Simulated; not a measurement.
# Si_Zn in ZnO (P6_3mc), charge +1, part 2 of 2

Aim: the structure, spin and electronic states of Si_Zn in ZnO (P6_3mc) with charge +1. The model is a cell of 72 host atoms with 1 Zn taken out and 1 Si put in.

Plane-wave PAW DFT, r2SCAN; relaxation and single points of a defect supercell at fixed charge in a uniform background.

So far: Set-up; Relaxing the atoms, r2SCAN.

## (3) Single point on the relaxed structure

Level of this step: plane-wave PAW DFT, r2SCAN; single point of a charged defect supercell on the structure relaxed with r2SCAN; PAW set soft_1.

The relaxed structure is kept and the sampling changed to a 2×2×2 shifted mesh. This run also reports how far each state near the gap is spread, and the spin density at the nuclei.

The sampling is now a 2×2×2 shifted mesh.

File qp1_M1.point/input.yaml:

```yaml
crystal:
  checkpoint: "../qp1_M1.relax.run"
  host: checkpoint
total_charge: 1
basis:
  ecutwfc: 500
  xc_grid: 2
hamiltonian:
  xc: r2scan
  pseudopotentials: { kind: paw, paw: { folder: soft_1 } }
kpoints:
  mp_grid: { grid: [2, 2, 2], shift: [0.5, 0.5, 0.5] }
magnetization:
  spin_polarized: true
  initial_magnetization: 1
  spin_locking: { lock_magnetization: hard }
scf:
  occupations: { method: fermi_dirac, width: 0.01 }
  max_iter: 100
output:
  forces: true
  eigenvalues: true
  charged_corrections:
    epsilon: [5.3, 5.3, 5.34]
    static_epsilon: [10.07, 10.07, 10.93]
    defect_position: [0.444444, 0.555556, 0.500209]
  eigenstates: { localisation: true }
  populations: true
  efg: {}
checkpoint:
  read: "../qp1_M1.relax.run"
  write: "../qp1_M1.point.run"
  compress: false
  write_wavefunctions: false
  write_every: 100000
```

Command:

```bash
> dft run input.yaml --threads 4 --pin off --max-ram 15073MiB --backend cpu --events-out ev --progress --plain --runs-dir out
```

Numbers of over 12 decimals in the logs are rounded to 6 here.

Log:

```text
[...]
crystal.checkpoint: the structure is that of <dir>, a `relax` run, at its step 7: its result, under r2scan at a charge of 1 e; 72 atoms read, 0 with a starting moment; crystal.structure_sha256 for this input is
[...]
Crystal: 72 atoms, lattice volume = 850.248 Å³
Basis set: ecut = 500 eV, 21561 PW (Γ), exchange–correlation on 144×144×160 points (8 copies of the dense FFT grid, shifted against one another)
Bands: 392, of which v1, the nominal top of the filled ones, is band 320 counted from 1 (319 counted from 0)
Symmetry: 1 space group operations
[...]
k-points: 4 of 8 (time reversal used)
[...]
Stability of the state it starts from, as read at its close in the collinear treatment: not read, because the mixer in use, unlike msr1, does not test its closes by its own steps (another_mixer); its run was given moments
Starting moments: Σ|m| = 1 μB on 72 of 72 sites; this step starts from the density that it was given
[...]
SCF iter   9: F=-137541.439079 eV  HF=-137541.439079 eV  |F-HF|=2.44e-9  |Δ(HF+E_count)|=   1.42e-8  Δρ=1.31e-6 (↑1.31e-6 ↓1.29e-6)  dr2=3.48e-8  dr2_τ=4.31e-10  dr2_m=4.35e-10  M=1.000 μB ∫|m|=1.024 μB  ethr=1.42e-11  ⟨swp⟩=3.0  Hψ=7969  notcnv=0
SCF 1 converged in 9 iterations: F = -137541.439079 eV  dr2 = 3.48e-8
[...]
this state was not tested for a lower state beside it, because the mixer in use, unlike msr1, does not test its closes by its own steps (another_mixer; see scf.mixing.algorithm and scf.lower_state_search)
SCF converged after 9 iterations
Magnetization: 1.0000 μB (320.0000 up, 319.0000 down)
Absolute magnetization: 1.0391 μB (∫|ρ↑−ρ↓|, with the PAW one-centre terms)
[...]
Per-site moments (μB) at R_I (Å): [(0.0017001, 0.807165), (0.00190896, 0.811295), (0.010251, 0.802858), [... 69 left out ...]
Free energy (F): -137541.439079 eV
[...]
Internal energy: -137541.439079 eV  (E = F + TS)
E sigma→0 (E₀):  -137541.439079 eV
Fermi energy:    9.128691 (↑ 9.778591, ↓ 7.860934) eV
[...]
--- Forces (eV/Å), atoms counted from 1 ---
  atom   1  Zn    -0.00946991     0.00338833     0.00333428
  atom   2  Zn     0.00925683    -0.00636018     0.00319446
  [... 6 atoms left out ...]
  atom   9  Zn    -0.00530898     0.00843775     0.00705901
  [... 1 atom left out ...]
  atom  11  O      0.00703736    -0.00833868     0.00072204
  [... 21 atoms left out ...]
  atom  33  Zn    -0.00799560     0.00600800    -0.00264849
  [... 1 atom left out ...]
  atom  35  O     -0.03481924     0.01883672     0.00831341
  [... 1 atom left out ...]
  atom  37  Zn    -0.00390339     0.00484535     0.00540684
  atom  38  Si    -0.00270574     0.00699356     0.00094950
  [... 1 atom left out ...]
  atom  40  O      0.00955902    -0.00816150    -0.03702566
  atom  41  Zn    -0.00760633     0.00021510     0.00150462
  [... 1 atom left out ...]
  atom  43  O      0.01614628    -0.00272310     0.00583138
  [... 1 atom left out ...]
  atom  45  Zn    -0.00887344     0.00340297     0.00933994
  [... 27 atoms left out ...]
  max |Σ_I F_I| component: 6.60e-3 eV/Å
--- PAW observables at the nuclei: V_zz in 10²¹ V/m², potentials from the cell's mean, atoms counted from 1 ---
  [... 16 lines on atoms farther from the defect left out ...]
  atom   9  Zn V_zz =    +7.266244   η = 0.0310   by run symmetry: allowed
            electrostatic potential = -3945.514281 V   contact ρ = 169866.426643 e/Å³   contact ρ_s (e/Å³): all electrons +0.747269, valence +0.749022
  [... 2 lines on atoms farther from the defect left out ...]
  atom  11  O  V_zz =    +4.667090   η = 0.0978   by run symmetry: allowed
[...]
atom  33  Zn V_zz =    +7.250110   η = 0.0486   by run symmetry: allowed
[...]
atom  35  O  V_zz =    +4.745105   η = 0.0880   by run symmetry: allowed
[...]
atom  37  Zn V_zz =    +6.577314   η = 0.0998   by run symmetry: allowed
[...]
atom  38  Si V_zz =    +0.069814   η = 0.3524   by run symmetry: allowed
[...]
atom  40  O  V_zz =    +4.569248   η = 0.0096   by run symmetry: allowed
[...]
atom  41  Zn V_zz =    +7.232369   η = 0.0305   by run symmetry: allowed
[...]
atom  43  O  V_zz =    +4.676704   η = 0.0945   by run symmetry: allowed
[...]
atom  45  Zn V_zz =    +6.465583   η = 0.0956   by run symmetry: allowed
[...]
F Makov-Payne    = n/a  (the rows are of the electrons' constant alone; dft place-levels tells what screens the charge)
[...]
--- Band table (eV; the first three rows and the last of 8) ---
[...]
[... further k-points left out ...]
--- Löwdin populations: 72 sites ---
  site symbol       q [e]    m [muB]
     0     Zn     10.5251     0.0142
     1     Zn     10.5303     0.0141
  [... 6 atoms left out ...]
     8     Zn     10.5317     0.0186
  [... 1 atom left out ...]
    10      O      7.0418     0.0086
  [... 21 atoms left out ...]
    32     Zn     10.5323     0.0191
  [... 1 atom left out ...]
    34      O      7.0423     0.0089
  [... 1 atom left out ...]
    36     Zn     10.5304     0.0184
    37     Si      2.4175     0.0096
  [... 1 atom left out ...]
    39      O      7.0464     0.0078
    40     Zn     10.5316     0.0185
  [... 1 atom left out ...]
    42      O      7.0419     0.0086
  [... 1 atom left out ...]
    44     Zn     10.5300     0.0182
  [... 27 atoms left out ...]
  spilling = 0.009157 (of n_electrons = 639.000000)
```

Wall time 8.4 min (4 threads of Arm Neoverse V1, shared host); peak memory 8.2 GiB; 33 min of CPU time.

Under r2SCAN at a 2×2×2 shifted mesh the largest force component on this structure is 0.04 eV/Å.

States next to the filling edge at the first k-point, on the run's own zero (eigenstates.tsv). The participation number counts the atoms that a state is spread over, of 72; bands count from 0.

| spin | band | energy (eV) | occupation | participation | largest share on | share |
| --- | --- | --- | --- | --- | --- | --- |
| down | 313 | 6.424 | 1.00 | 46.5 | O4 | 0.05 |
| down | 314 | 6.489 | 1.00 | 45.3 | O55 | 0.04 |
| down | 315 | 6.503 | 1.00 | 44.0 | O52 | 0.04 |
| down | 316 | 6.529 | 1.00 | 45.6 | O39 | 0.05 |
| down | 317 | 6.635 | 1.00 | 51.3 | O20 | 0.04 |
| down | 318 | 6.745 | 1.00 | 43.1 | O55 | 0.05 |
| down | 319 | 9.444 | 0.00 | 70.3 | O51 | 0.02 |
| down | 320 | 10.282 | 0.00 | 56.9 | Zn14 | 0.03 |
| down | 321 | 10.346 | 0.00 | 58.3 | Zn30 | 0.03 |
| down | 322 | 10.608 | 0.00 | 69.1 | Zn9 | 0.02 |
| down | 323 | 11.200 | 0.00 | 54.6 | Zn13 | 0.03 |
| up | 314 | 6.471 | 1.00 | 45.3 | O55 | 0.04 |
| up | 315 | 6.486 | 1.00 | 43.9 | O52 | 0.04 |
| up | 316 | 6.511 | 1.00 | 45.7 | O39 | 0.05 |
| up | 317 | 6.617 | 1.00 | 51.3 | O20 | 0.04 |
| up | 318 | 6.728 | 1.00 | 43.2 | O55 | 0.05 |
| up | 319 | 9.401 | 1.00 | 70.2 | O51 | 0.02 |
| up | 320 | 10.238 | 0.00 | 56.8 | Zn14 | 0.03 |
| up | 321 | 10.305 | 0.00 | 58.3 | Zn30 | 0.03 |
| up | 322 | 10.567 | 0.00 | 69.0 | Zn9 | 0.02 |
| up | 323 | 11.158 | 0.00 | 54.5 | Zn13 | 0.03 |
| up | 324 | 11.235 | 0.00 | 56.3 | O28 | 0.03 |

Löwdin populations of the atoms near the centre, and their excess over far atoms of the same element, which can also hold differences between inequivalent host sites (the log counts sites from 0):

| atom | distance from the centre (Å) | electrons | excess |
| --- | --- | --- | --- |
| Si38 | 0.02 | 2.417 | - |
| O35 | 1.66 | 7.042 | -0.268 |
| O43 | 1.66 | 7.042 | -0.268 |
| O11 | 1.66 | 7.042 | -0.268 |
| O40 | 1.68 | 7.046 | -0.264 |
| Zn33 | 3.23 | 10.532 | 0.003 |
| Zn41 | 3.23 | 10.532 | 0.002 |
| Zn37 | 3.23 | 10.530 | 0.001 |

The atoms' spheres hold 0.43 of the 1 μB, none over 0.02 μB.

Contact couplings A = (2/3) μ0 ge μB gN μN ρs / (2S h), for each element's most abundant magnetic isotope:

| atom | isotope | distance from the centre (Å) | contact spin density (e/Å³) | A (MHz) |
| --- | --- | --- | --- | --- |
| O51 | 17O | 4.98 | 0.578 | -51.9 |
| O27 | 17O | 4.98 | 0.570 | -51.2 |
| O59 | 17O | 4.98 | 0.569 | -51.1 |
| O35 | 17O | 1.66 | 0.542 | -48.7 |
| O43 | 17O | 1.66 | 0.514 | -46.1 |
| O11 | 17O | 1.66 | 0.513 | -46.1 |
| Zn30 | 67Zn | 3.26 | 1.02 | 42.2 |
| Zn62 | 67Zn | 3.26 | 1.02 | 42.2 |
| Zn70 | 67Zn | 3.27 | 0.999 | 41.5 |
| Zn6 | 67Zn | 3.27 | 0.996 | 41.4 |

## (4) What came out

| Property | Result |
| --- | --- |
| charge | +1 |
| total moment | 1.00 μB, locked in the input |
| energy gained in the first finished relaxation of this state as set up | 4.25 eV, from the randomly displaced start |
| largest displacement from the ideal sites | 0.31 Å |
| neighbours of Si38 | O 1.66, O 1.66, O 1.66, O 1.67, Zn 3.22, Zn 3.22, Zn 3.23, Zn 3.24, Zn 3.25, Zn 3.25, O 3.25, Zn 3.26, Zn 3.27, Zn 3.27 Å |
| move of Si38 off its site | 0.02 Å |
| states at the filling edge | highest filled above lowest empty |

**Reading.** At charge +1 the cell relaxes by 4.25 eV from its start (a figure that depends in part on that start) in its first finished relaxation; after the last one (r2SCAN) atoms stand up to 0.31 Å from the ideal sites. The energy fell by 4.246 eV from the randomly displaced start; against the sites as typed, O43 ends farthest off, by 0.31 Å, once the mean shift is taken out. Under r2SCAN at a 2×2×2 shifted mesh, the highest filled level lies above the lowest empty one, over k-points or spin channels, under a smearing of 0.01 eV. Under r2SCAN the spin or a carrier reads as spread out; as far as it is, those hyperfine couplings shrink as the cell grows and aren't those of a centre alone. What this leaves open: r2SCAN makes the gap too small and tends to spread out bound carriers.

[Logs are printed without paths, hosts, clocks, repeated set-up lines and the standing remarks that a program may print on its own settings, such as how far it seeks lower states.]

[Hosts, paths, dates, database ids (printed as entryN), source tags and the programs' standing remarks are cut or masked in the printed files.]

[A defect's name tells the site on which it was built; relaxed atoms can leave that site.]

[For some hosts the program warned that the k-mesh of the response run may be too coarse for force constants and the static dielectric constant; such warnings are not shown here.]
